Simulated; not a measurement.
## Collinear magnetic orders of GaCo

Wanted: the moments of GaCo and the energy of each order that was tried.

Program: an electronic-structure code. Level of theory: LDA; plane-wave spin-polarised DFT, collinear, default PAW files, self-consistent single point. Results are calculated unless marked as measured.

Most raw output is cut from this account.

## (1) Starting point

The structure is cubic, space group Pm-3m (No. 221). Conventional cell: a = 2.878 Å, b = 2.878 Å, c = 2.878 Å, α = 90.00°, β = 90.00°, γ = 90.00°. Ga has 8 Co at 2.49 Å nearest. Nearest to Co lie 8 Ga at 2.49 Å. Farther neighbours are not listed.

## (2) Start 1: ferro +

A self-consistent run from these starting moments shows which magnetic state they lead to.

All moments start parallel, the simplest order.

File input.yaml:

```yaml
crystal:
  lattice:
    - [2.878, 0.0, 0.0]
    - [0.0, 2.878, 0.0]
    - [0.0, 0.0, 2.878]
  atoms:
    - { symbol: Ga, position: [0.5, 0.5, 0.5] }
    - { symbol: Co, position: [0.0, 0.0, 0.0], spin: 2.0 }
magnetization:
  spin_polarized: true
kpoints:
  mp_grid: { grid: [13, 13, 13] }
hamiltonian:
  xc: lda
scf:
  occupations: { method: fermi_dirac, width: 0.1 }
checkpoint:
  write: ground.run
  compress: false
  write_wavefunctions: false
  write_every: 100000
```

The run is started by

```
$ dft run input.yaml --threads 4 --pin off --max-ram 8192MiB --backend cpu --events-out ev --progress --plain --runs-dir out
```

Run time: 2.2 s. Hardware: 4 threads of Arm Neoverse V1, shared host; peak memory 0.35 GiB; 7.5 s of CPU time.

The site moment vanishes on all atoms.

The run ends non-magnetic by the rule used here (no moment over 0.15 μB; the largest is 0.000).

## (3) Start 2: antiferro q=(0,1/2,1/2) +−

Wavevectors q are in fractions of the reciprocal vectors of the first cell as typed.

Now an order with opposed moments, at the same cutoff and smearing.

The cell is doubled to 4 atoms to hold this order.

input.yaml, the sections that differ from step 2:

```yaml
crystal:
  lattice:
    - [2.878, 0.0, 0.0]
    - [0.0, 5.756, 0.0]
    - [0.0, 2.878, 2.878]
  atoms:
    - { symbol: Ga, position: [0.5, 0.0, 0.5] }
    - { symbol: Ga, position: [0.5, 0.5, 0.5] }
    - { symbol: Co, position: [0.0, 0.0, 0.0], spin: 2.0 }
    - { symbol: Co, position: [0.0, 0.5, 0.0], spin: -2.0 }
# magnetization, kpoints, hamiltonian, scf, checkpoint: as in step 2
```

It took 32 s on 4 threads; peak memory 0.94 GiB.

The site moment vanishes on all atoms.

The run ends non-magnetic by the rule used here (no moment over 0.15 μB; the largest is 0.000).

## (4) Start 3: antiferro q=(0,0,1/2) +−

The density is converged from the given moments; the state reached depends on that start.

The cell is doubled to 4 atoms to hold this order.

This run holds the same structure in another cell (b 5.756 → 2.878 Å, c 4.070 → 5.756 Å, α 45.0 → 90.0°).

input.yaml, the sections that differ from step 3:

```yaml
crystal:
  lattice:
    - [2.878, 0.0, 0.0]
    - [0.0, 2.878, 0.0]
    - [0.0, 0.0, 5.756]
  atoms:
    - { symbol: Ga, position: [0.5, 0.5, 0.25] }
    - { symbol: Ga, position: [0.5, 0.5, 0.75] }
    - { symbol: Co, position: [0.0, 0.0, 0.0], spin: 2.0 }
    - { symbol: Co, position: [0.0, 0.0, 0.5], spin: -2.0 }
kpoints:
  mp_grid: { grid: [13, 13, 7] }
# magnetization, hamiltonian, scf, checkpoint: as in step 3
```

Wall time 19 s (4 threads); peak memory 0.7 GiB.

The site moment vanishes on all atoms.

The run ends non-magnetic by the rule used here (no moment over 0.15 μB; the largest is 0.000), 0.0575 meV an atom above the first run in free energy.

## (5) Start 4: antiferro q=(1/2,1/2,1/2) +−

This order needs a doubled cell of 4 atoms.

This run holds the same structure in another cell (a 2.878 → 5.756 Å, b 2.878 → 4.070 Å, c 5.756 → 4.070 Å, α 90.0 → 60.0°, β 90.0 → 45.0°, γ 90.0 → 45.0°).

input.yaml, the sections that differ from step 4:

```yaml
crystal:
  lattice:
    - [5.756, 0.0, 0.0]
    - [2.878, 2.878, 0.0]
    - [2.878, 0.0, 2.878]
  atoms:
    - { symbol: Ga, position: [0.75, 0.5, 0.5] }
    - { symbol: Ga, position: [0.25, 0.5, 0.5] }
    - { symbol: Co, position: [0.0, 0.0, 0.0], spin: 2.0 }
    - { symbol: Co, position: [0.5, 0.0, 0.0], spin: -2.0 }
kpoints:
  mp_grid: { grid: [13, 13, 13] }
# magnetization, hamiltonian, scf, checkpoint: as in step 4
```

The job ended after 10 s (4 threads; peak memory 0.63 GiB; 38 s of CPU time).

The run ends non-magnetic by the rule used here (no moment over 0.15 μB; the largest is 0.000), 0.0900 meV an atom above the first run in free energy.

## (6) Outcome

```json
{"lowest state found": "non-magnetic", "starts that kept a moment": "0 of 4"}
```

What this shows: None of the 4 starts keeps a moment, so these runs find no magnetism at this level; orders in larger cells may still exist. The runs' energies spread over 0.11 meV an atom.

**Limits.** The k meshes of the cells are not all equivalent, which blurs small differences. Only free energies at a smearing of 0.1 eV are compared; with states at the Fermi level the differences shift at zero width. Only the starts of this study were tried, which is no proof of the ground state: further patterns and wavevectors are not in the ranking. The cell is a database entry; whether it is the phase that this substance takes at low temperature was not checked, so the results belong to this structure alone.

[Logs and program files are shortened in this print: banners, set-up blocks, solver, clock and traceback lines can be left out without a mark of their own.]

[Logs are printed without paths, hosts, clocks, repeated set-up lines and the standing remarks that a program may print on its own settings, such as how far it seeks lower states.]

[Hosts, paths, dates, database ids (printed as entryN), source tags and the programs' standing remarks are cut or masked in the printed files.]

[Where a cell is said to come from a database of computed structures, the database is the Materials Project.]
